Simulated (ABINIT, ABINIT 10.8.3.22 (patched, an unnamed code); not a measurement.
# Li3OBr (Pm-3m): one start, several treatments of the self-energy

How much does the gap of Li3OBr (Pm-3m) depend on the approximation to the self-energy?

Calculated with ABINIT 10.8.3.22 (patched build); LDA and many-body steps on it, plane waves.

**1. The structure**

Symmetry: Pm-3m, No. 221, cubic system. Conventional cell: a = 3.949 Å, b = 3.949 Å, c = 3.949 Å, α = 90.00°, β = 90.00°, γ = 90.00°. Li has 2 O at 1.97 Å and 8 Li at 2.79 Å and 4 Br at 2.79 Å nearest. Br has 12 Li at 2.79 Å nearest. Nearest to O lie 6 Li at 1.97 Å. Farther neighbours and most contacts between anions are not listed.

The cell and positions are those that the Materials Project relaxed with its own functionals (PBE, PBE+U or r2SCAN), kept fixed.

**2. Empty states on the mesh, 2×2×2 mesh, 121 bands**

This step: ABINIT 10.8.3.22 (patched build); DFT, LDA, plane waves, norm-conserving pseudopotentials.

The sums over transitions need many empty states on a uniform mesh; this step solves for them.

The input, run.abi:

```
acell 3*1.0 Angstrom
rprim 
  3.948643000000 0.000000000000 0.000000000000
  0.000000000000 3.948643000000 0.000000000000
  0.000000000000 0.000000000000 3.948643000000
ntypat 3
znucl 3 35 8
natom 5
typat 1 1 1 2 3
xred 
  0.500000000000 0.000000000000 0.000000000000
  0.000000000000 0.000000000000 0.500000000000
  0.000000000000 0.500000000000 0.000000000000
  0.500000000000 0.500000000000 0.500000000000
  0.000000000000 0.000000000000 0.000000000000
pp_dirpath "pseudos"
pseudos "Li.upf, Br.upf, O.upf"
ecut 36
ngkpt 2 2 2
nshiftk 1
shiftk 0 0 0
kptopt 1
chksymbreak 0
iscf -2
irdden 1
istwfk *1
nband 121
nbdbuf 10
tolwfr 1e-09
nstep 60
prtvol 0
indata_prefix "in"
outdata_prefix "out"
tmpdata_prefix "tmp"
```

Started as:

```console
abinit run.abi > log
```

Numbers of over 12 decimals in the logs are rounded to 6 here.

What it wrote:

```text
.Version 10.8.3.22 of ABINIT. v10.8.2 released Aug 2026.

 Symmetries : space group Pm -3 m (#221); Bravais cP (primitive cubic)
[... echo of the input left out ...]
== DATASET  1 ==================================================================
-   mpi_nproc: 1, omp_nthreads: -1 (-1 if OMP is not activated)

--- !DatasetInfo
iteration_state: {dtset: 1, }
dimensions: {natom: 5, nkpt: 4, mband: 121, nsppol: 1, nspinor: 1, nspden: 1, mpw: 4337, }
cutoff_energies: {ecut:  36.0, pawecutdg:  -1.0, }
[...]
2.75119    2.75897    2.75897    2.75897    2.78200    2.78200    2.85223    2.87217
   2.87217    2.87217    2.91805    2.93663    2.93663    2.93664    2.97380    2.97402
   3.00223
 prteigrs : prtvol=0 or 1, do not print more k-points.

== END DATASET(S) ==============================================================
================================================================================

 -outvars: echo values of variables after computation  --------
            nband         121
             nkpt           4
          spgroup         221
 [... the other variables as echoed above ...]

 Calculation completed.
```

Run time: 47 s. Hardware: 1 MPI rank of Arm Neoverse V2, shared host; peak memory 0.1 GiB.

Numbers from this step:

```yaml
gap: 4.253 eV
k_of_the_valence_top: 0.5, 0.5, 0
k_of_the_conduction_bottom: 0.5, 0.5, 0
least_direct_gap: 4.253 eV
k_points_computed: 4
lowest_point_of_the_top_converged_band_above_the_valence_top: 72.5167 eV
```

On this mesh the gap is 4.253 eV.

The density comes from a self-consistent run that is not shown.

**3. Screening, 2×2×2 mesh, 51 bands, screening to 114.3 eV**

The RPA dielectric matrix is built and inverted for each q.

This step: RPA screening on LDA, plane waves, norm-conserving pseudopotentials.

Changes to run.abi since step 2:

```diff
@@ -23,10 +23,11 @@
 chksymbreak 0
-iscf -2
-irdden 1
 istwfk *1
-nband 121
-nbdbuf 10
-tolwfr 1e-09
-nstep 60
-prtvol 0
+occopt 1
+irdwfk 1
+optdriver 3
+nband 51
+ecuteps 4.2
+inclvkb 2
+awtr 1
+symchi 1
 indata_prefix "in"
```

Started as:

```console
abinit run.abi > log
```

What it wrote:

```text
.Version 10.8.3.22 of ABINIT. v10.8.2 released Aug 2026.

 Symmetries : space group Pm -3 m (#221); Bravais cP (primitive cubic)
[... echo of the input left out ...]
== DATASET  1 ==================================================================
-   mpi_nproc: 1, omp_nthreads: -1 (-1 if OMP is not activated)

--- !DatasetInfo
iteration_state: {dtset: 1, }
dimensions: {natom: 5, nkpt: 4, mband: 51, nsppol: 1, nspinor: 1, nspden: 1, mpw: 4337, }
cutoff_energies: {ecut:  36.0, pawecutdg:  -1.0, }
electrons: {nelect:   2.20000000E+01, charge:   0.00000000E+00, occopt:   1.00000000E+00, tsmear:   1.00000000E-02, }

 SCREENING: Calculation of the susceptibility and dielectric matrices

 Based on a program developped by R.W. Godby, V. Olevano, G. Onida, and L. Reining.
 Incorporated in ABINIT by V. Olevano, G.-M. Rignanese, and M. Torrent.
.Using double precision arithmetic ; gwpc =  8

[... cell and pseudopotentials left out ...]
--------------------------------------------------------------------------------

 ==== K-mesh for the wavefunctions ====
 Number of points in the irreducible wedge :     4
[... list of points left out ...]
 Together with 48 symmetry operations and time-reversal symmetry
 yields     8 points in the full Brillouin Zone.

 ==== Q-mesh for the screening function ====
 Number of points in the irreducible wedge :     4
[... list of points left out ...]
 Together with 48 symmetry operations and time-reversal symmetry
 yields     8 points in the full Brillouin Zone.

 setmesh: FFT mesh size selected  =    27x   27x   27
          total number of points  =        19683

 vcoul_init : cutoff-mode = AUXILIARY_FUNCTION
 q-points for optical limit:   1
     1)      0.000010    0.000020    0.000030

- screening: taking advantage of time-reversal symmetry
- Maximum band index for partially occupied states nbvw = 11
- Remaining bands to be divided among processors   nbcw = 40
- Number of bands treated by each node ~40

 Number of electrons calculated from density =   22.0000; Expected =   22.0000
 average of density, n =  0.052952
 r_s =    1.6520
 omega_plasma =   22.1971 [eV]

 calculating chi0 at frequencies [eV] :
  1    0.000000E+00    0.000000E+00
  2    0.000000E+00    2.219713E+01

--------------------------------------------------------------------------------
  q-point number  1        q = ( 0.000000, 0.000000, 0.000000) [r.l.u.]
--------------------------------------------------------------------------------
[... chi0 elements left out ...]
 For q-point:  0.000010 0.000020 0.000030
  dielectric constant =   4.4573
  dielectric constant without local fields =   5.0064

  Average fulfillment of the sum rule on Im[epsilon] for q-point    1 :     49.18  [%]
[... wings left out ...]
  q-point number  2        q = ( 0.500000, 0.000000, 0.000000) [r.l.u.]
--------------------------------------------------------------------------------
[... chi0 elements left out ...]
  Average fulfillment of the sum rule on Im[epsilon] for q-point    2 :     59.79  [%]

 [... 2 further q-points ...]
```

Wall time 6.4 s (1 MPI rank); peak memory 0.17 GiB.

This step gave:

| Item | Value |
| --- | --- |
| ε∞ with local fields, on this mesh, along the program's q direction | 4.457 |
| the same without local fields | 5.006 |
| plasma frequency | 22.20 eV |
| plane waves in the screening matrix | 171 |

Local fields lower ε∞ by 11 %. On a Γ-centred mesh this coarse the value itself is usually too large, while a short band sum pulls it down.

**4. G0W0, Godby-Needs plasmon pole**

The self-energy is evaluated for the states that the input lists, and the levels follow from it, in one-shot runs by the linearised quasiparticle equation.

This step: G0W0 on LDA, plane waves, norm-conserving pseudopotentials.

Changes to run.abi since step 3:

```diff
@@ -26,8 +26,17 @@
 irdwfk 1
-optdriver 3
+optdriver 4
 nband 51
+gwcalctyp 0
+ecutsigx 36
+symsigma 1
+nkptgw 2
+kptgw 
+  0.5000000000 0.5000000000 0.0000000000
+  0.0000000000 0.0000000000 0.0000000000
+bdgw 
+  10 13
+  9 14
 ecuteps 4.2
-inclvkb 2
-awtr 1
-symchi 1
+irdscr 1
+ppmodel 1
 indata_prefix "in"
```

Started as:

```console
abinit run.abi > log
```

What it wrote:

```text
.Version 10.8.3.22 of ABINIT. v10.8.2 released Aug 2026.

 Symmetries : space group Pm -3 m (#221); Bravais cP (primitive cubic)
[... echo of the input left out ...]
== DATASET  1 ==================================================================
-   mpi_nproc: 1, omp_nthreads: -1 (-1 if OMP is not activated)

--- !DatasetInfo
iteration_state: {dtset: 1, }
dimensions: {natom: 5, nkpt: 4, mband: 51, nsppol: 1, nspinor: 1, nspden: 1, mpw: 4337, }
cutoff_energies: {ecut:  36.0, pawecutdg:  -1.0, }
electrons: {nelect:   2.20000000E+01, charge:   0.00000000E+00, occopt:   1.00000000E+00, tsmear:   1.00000000E-02, }

 SIGMA: Calculation of the GW corrections

 Based on a program developped by R.W. Godby, V. Olevano, G. Onida, and L. Reining.
 Incorporated in ABINIT by V. Olevano, G.-M. Rignanese, and M. Torrent.
.Using double precision arithmetic ; gwpc =  8

[... cell and pseudopotentials left out ...]
--------------------------------------------------------------------------------

 ==== K-mesh for the wavefunctions ====
 Number of points in the irreducible wedge :     4
[... list of points left out ...]
 Together with 48 symmetry operations and time-reversal symmetry
 yields     8 points in the full Brillouin Zone.

 ==== Q-mesh for screening function ====
 Number of points in the irreducible wedge :     4
[... list of points left out ...]
 Together with 48 symmetry operations and time-reversal symmetry
 yields     8 points in the full Brillouin Zone.

 vcoul_init : cutoff-mode = AUXILIARY_FUNCTION
 q-points for optical limit:   1
     1)      0.000010    0.000020    0.000030
 setmesh: FFT mesh size selected  =    45x   45x   45
          total number of points  =        91125

 Number of electrons calculated from density =   22.0000; Expected =   22.0000
 average of density, n =  0.052952
 r_s =    1.6520
 omega_plasma =   22.1971 [eV]

 === KS Band Gaps ===
  >>>> For spin  1
   Minimum direct gap =   4.2527 [eV], located at k-point      :   0.5000  0.5000  0.0000
   Fundamental gap    =   4.2527 [eV], Top of valence bands at :   0.5000  0.5000  0.0000
                                       Bottom of conduction at :   0.5000  0.5000  0.0000
 SIGMA fundamental parameters:
 PLASMON POLE MODEL  1
 number of plane-waves for SigmaX                 4337
 number of plane-waves for SigmaC and W            171
 number of plane-waves for wavefunctions          4337
 number of bands                                    51
 number of independent spin polarizations            1
 number of spinorial components                      1
 number of k-points in IBZ                           4
 number of q-points in IBZ                           4
 number of symmetry operations                      48
 number of k-points in BZ                            8
 number of q-points in BZ                            8
 number of frequencies for dSigma/dE                 9
 frequency step for dSigma/dE [eV]                0.25
 number of omega for Sigma on real axis              0
 max omega for Sigma on real axis  [eV]           0.00
 zcut for avoiding poles [eV]                     0.10

 EPSILON^-1 parameters (SCR file):
 dimension of the eps^-1 matrix on file            171
 dimension of the eps^-1 matrix used               171
 number of plane-waves for wavefunctions          4337
 number of bands                                    51
 number of q-points in IBZ                           4
 number of frequencies                               2
 number of real frequencies                          1
 number of imag frequencies                          1

 matrix elements of self-energy operator (all in [eV])

 Perturbative Calculation

--- !SelfEnergy_ee
iteration_state: {dtset: 1, }
kpoint     : [   0.500,    0.500,    0.000, ]
spin       : 1
KS_gap     :    4.253
QP_gap     :    5.981
Delta_QP_KS:    1.728
data: !SigmaeeData |
     Band     E0 <VxcDFT>   SigX SigC(E0)      Z dSigC/dE  Sig(E)    E-E0       E
       10   1.879 -17.936 -22.847   4.383   0.771  -0.297 -18.343  -0.407   1.473
       11   1.879 -17.936 -22.847   4.383   0.771  -0.297 -18.343  -0.407   1.473
       12   6.132  -8.594  -3.577  -3.440   0.838  -0.193  -7.272   1.322   7.454
       13   7.831 -10.111  -5.108  -3.367   0.833  -0.201  -8.749   1.362   9.193

--- !SelfEnergy_ee
iteration_state: {dtset: 1, }
kpoint     : [   0.000,    0.000,    0.000, ]
spin       : 1
KS_gap     :    4.876
QP_gap     :    6.636
Delta_QP_KS:    1.760
data: !SigmaeeData |
     Band     E0 <VxcDFT>   SigX SigC(E0)      Z dSigC/dE  Sig(E)    E-E0       E
        9   1.464 -16.850 -21.555   4.106   0.776  -0.288 -17.315  -0.465   0.999
       10   1.464 -16.850 -21.555   4.106   0.776  -0.288 -17.315  -0.465   0.999
       11   1.464 -16.850 -21.555   4.106   0.776  -0.288 -17.315  -0.465   0.999
       12   6.340 -10.237  -5.215  -3.465   0.831  -0.203  -8.942   1.295   7.635
       13   8.012  -8.680  -3.736  -3.475   0.836  -0.196  -7.452   1.228   9.240
       14   8.012  -8.680  -3.736  -3.475   0.836  -0.196  -7.452   1.228   9.240

== END DATASET(S) ==============================================================
================================================================================

 -outvars: echo values of variables after computation  --------
           etotal      0.0000000000E+00
            nband          51
             nkpt           4
          spgroup         221
 [... the other variables as echoed above ...]

 Calculation completed.
```

It took 5.4 s on 1 MPI rank; peak memory 0.19 GiB.

This step gave:

```
G0W0 gap on the points computed              : 5.981 eV
starting gap on the mesh                     : 4.253 eV
k of the valence top                         : 0.5, 0.5, 0
k of the conduction bottom                   : 0.5, 0.5, 0
Z at the valence top                         : 0.771
Z at the conduction bottom                   : 0.838
least direct G0W0 gap on the computed points : 5.981 eV
```

The gap on the mesh goes from 4.25 eV to 5.98 eV, a correction of +1.73 eV.

**5. G0W0, von der Linden-Horsch plasmon pole**

Changes to run.abi since step 4:

```diff
@@ -40,3 +40,3 @@
 irdscr 1
-ppmodel 1
+ppmodel 3
 indata_prefix "in"
```

Started as:

```console
abinit run.abi > log
```

What it wrote:

```text
.Version 10.8.3.22 of ABINIT. v10.8.2 released Aug 2026.

 Symmetries : space group Pm -3 m (#221); Bravais cP (primitive cubic)
[... echo of the input left out ...]
== DATASET  1 ==================================================================
-   mpi_nproc: 1, omp_nthreads: -1 (-1 if OMP is not activated)

--- !DatasetInfo
iteration_state: {dtset: 1, }
dimensions: {natom: 5, nkpt: 4, mband: 51, nsppol: 1, nspinor: 1, nspden: 1, mpw: 4337, }
cutoff_energies: {ecut:  36.0, pawecutdg:  -1.0, }
electrons: {nelect:   2.20000000E+01, charge:   0.00000000E+00, occopt:   1.00000000E+00, tsmear:   1.00000000E-02, }

 SIGMA: Calculation of the GW corrections

 Based on a program developped by R.W. Godby, V. Olevano, G. Onida, and L. Reining.
 Incorporated in ABINIT by V. Olevano, G.-M. Rignanese, and M. Torrent.
.Using double precision arithmetic ; gwpc =  8

[... cell and pseudopotentials left out ...]
--------------------------------------------------------------------------------

 ==== K-mesh for the wavefunctions ====
 Number of points in the irreducible wedge :     4
[... list of points left out ...]
 Together with 48 symmetry operations and time-reversal symmetry
 yields     8 points in the full Brillouin Zone.

 ==== Q-mesh for screening function ====
 Number of points in the irreducible wedge :     4
[... list of points left out ...]
 Together with 48 symmetry operations and time-reversal symmetry
 yields     8 points in the full Brillouin Zone.

 vcoul_init : cutoff-mode = AUXILIARY_FUNCTION
 q-points for optical limit:   1
     1)      0.000010    0.000020    0.000030
 setmesh: FFT mesh size selected  =    45x   45x   45
          total number of points  =        91125

 Number of electrons calculated from density =   22.0000; Expected =   22.0000
[...]
number of omega for Sigma on real axis              0
 max omega for Sigma on real axis  [eV]           0.00
 zcut for avoiding poles [eV]                     0.10

 EPSILON^-1 parameters (SCR file):
 dimension of the eps^-1 matrix on file            171
 dimension of the eps^-1 matrix used               171
 number of plane-waves for wavefunctions          4337
 number of bands                                    51
 number of q-points in IBZ                           4
 number of frequencies                               2
 number of real frequencies                          1
 number of imag frequencies                          1

 matrix elements of self-energy operator (all in [eV])

 Perturbative Calculation

--- !SelfEnergy_ee
iteration_state: {dtset: 1, }
kpoint     : [   0.500,    0.500,    0.000, ]
spin       : 1
KS_gap     :    4.253
QP_gap     :    5.960
Delta_QP_KS:    1.707
data: !SigmaeeData |
     Band     E0 <VxcDFT>   SigX SigC(E0)      Z dSigC/dE  Sig(E)    E-E0       E
       10   1.879 -17.936 -22.847   4.282   0.842  -0.188 -18.466  -0.529   1.350
       11   1.879 -17.936 -22.847   4.282   0.842  -0.188 -18.466  -0.529   1.350
       12   6.132  -8.594  -3.577  -3.677   0.879  -0.138  -7.416   1.177   7.309
[...]
--- !SelfEnergy_ee
iteration_state: {dtset: 1, }
kpoint     : [   0.000,    0.000,    0.000, ]
spin       : 1
KS_gap     :    4.876
QP_gap     :    6.713
Delta_QP_KS:    1.837
data: !SigmaeeData |
     Band     E0 <VxcDFT>   SigX SigC(E0)      Z dSigC/dE  Sig(E)    E-E0       E
[...]
13   8.012  -8.680  -3.736  -3.679   0.878  -0.139  -7.569   1.111   9.123
       14   8.012  -8.680  -3.736  -3.679   0.878  -0.139  -7.569   1.111   9.123

== END DATASET(S) ==============================================================
================================================================================

 -outvars: echo values of variables after computation  --------
           etotal      0.0000000000E+00
            nband          51
             nkpt           4
          spgroup         221
 [... the other variables as echoed above ...]

 Calculation completed.
```

Elapsed: 3.6 s, on 1 MPI rank; peak memory 0.19 GiB.

Numbers from this step:

```
G0W0 gap on the points computed              : 5.959 eV
starting gap on the mesh                     : 4.253 eV
k of the valence top                         : 0.5, 0.5, 0
k of the conduction bottom                   : 0.5, 0.5, 0
Z at the valence top                         : 0.842
Z at the conduction bottom                   : 0.879
least direct G0W0 gap on the computed points : 5.959 eV
```

Against G0W0 in ABINIT (2×2×2 mesh, 51 bands, screening to 114.3 eV, Godby-Needs plasmon pole), the gap moves by −0.022 eV.

**6. G0W0, Hybertsen-Louie plasmon pole**

Changes to run.abi since step 5:

```diff
@@ -40,3 +40,3 @@
 irdscr 1
-ppmodel 3
+ppmodel 2
 indata_prefix "in"
```

Started as:

```console
abinit run.abi > log
```

What it wrote:

```text
.Version 10.8.3.22 of ABINIT. v10.8.2 released Aug 2026.

 Symmetries : space group Pm -3 m (#221); Bravais cP (primitive cubic)
[... echo of the input left out ...]
== DATASET  1 ==================================================================
-   mpi_nproc: 1, omp_nthreads: -1 (-1 if OMP is not activated)

--- !DatasetInfo
iteration_state: {dtset: 1, }
dimensions: {natom: 5, nkpt: 4, mband: 51, nsppol: 1, nspinor: 1, nspden: 1, mpw: 4337, }
cutoff_energies: {ecut:  36.0, pawecutdg:  -1.0, }
[...]
Band     E0 <VxcDFT>   SigX SigC(E0)      Z dSigC/dE  Sig(E)    E-E0       E
[...]
13   8.012  -8.680  -3.736  -3.606   0.874  -0.144  -7.510   1.170   9.182
       14   8.012  -8.680  -3.736  -3.606   0.874  -0.144  -7.510   1.170   9.182

== END DATASET(S) ==============================================================
================================================================================

 -outvars: echo values of variables after computation  --------
           etotal      0.0000000000E+00
            nband          51
             nkpt           4
          spgroup         221
 [... the other variables as echoed above ...]

 Calculation completed.
```

Wall time 5.4 s (1 MPI rank); peak memory 0.19 GiB.

Numbers from this step:

| Property | Result |
| --- | --- |
| G0W0 gap on the points computed | 6.128 eV |
| starting gap on the mesh | 4.253 eV |
| k of the valence top | 0.5, 0.5, 0 |
| k of the conduction bottom | 0.5, 0.5, 0 |
| least direct G0W0 gap on the computed points | 6.128 eV |

Against G0W0 in ABINIT (2×2×2 mesh, 51 bands, screening to 114.3 eV, Godby-Needs plasmon pole), the gap moves by +0.147 eV.

(Continued in part 2 of 2.)

[Paths, hosts, dates, memory and timing lines, banners, echoed tables and standing remarks are left out of the program output.]

[Logs are printed without paths, hosts, clocks, repeated set-up lines and the standing remarks that a program may print on its own settings, such as how far it seeks lower states.]

[Runs of the session that timed out or met a known fault of the program may be left out.]

[Hosts, paths, dates, database ids (printed as entryN), source tags and the programs' standing remarks are cut or masked in the printed files.]

[G0W0 gaps are taken among the corrected bands and points alone; a level outside them can change the order at an edge.]

[Where the unnamed code stands beside ABINIT at settings called matched, ABINIT's density can come from a denser mesh and the files from another edition; pairs whose starting gaps differed by over 0.03 eV were left out, so agreement reads better than it is.]
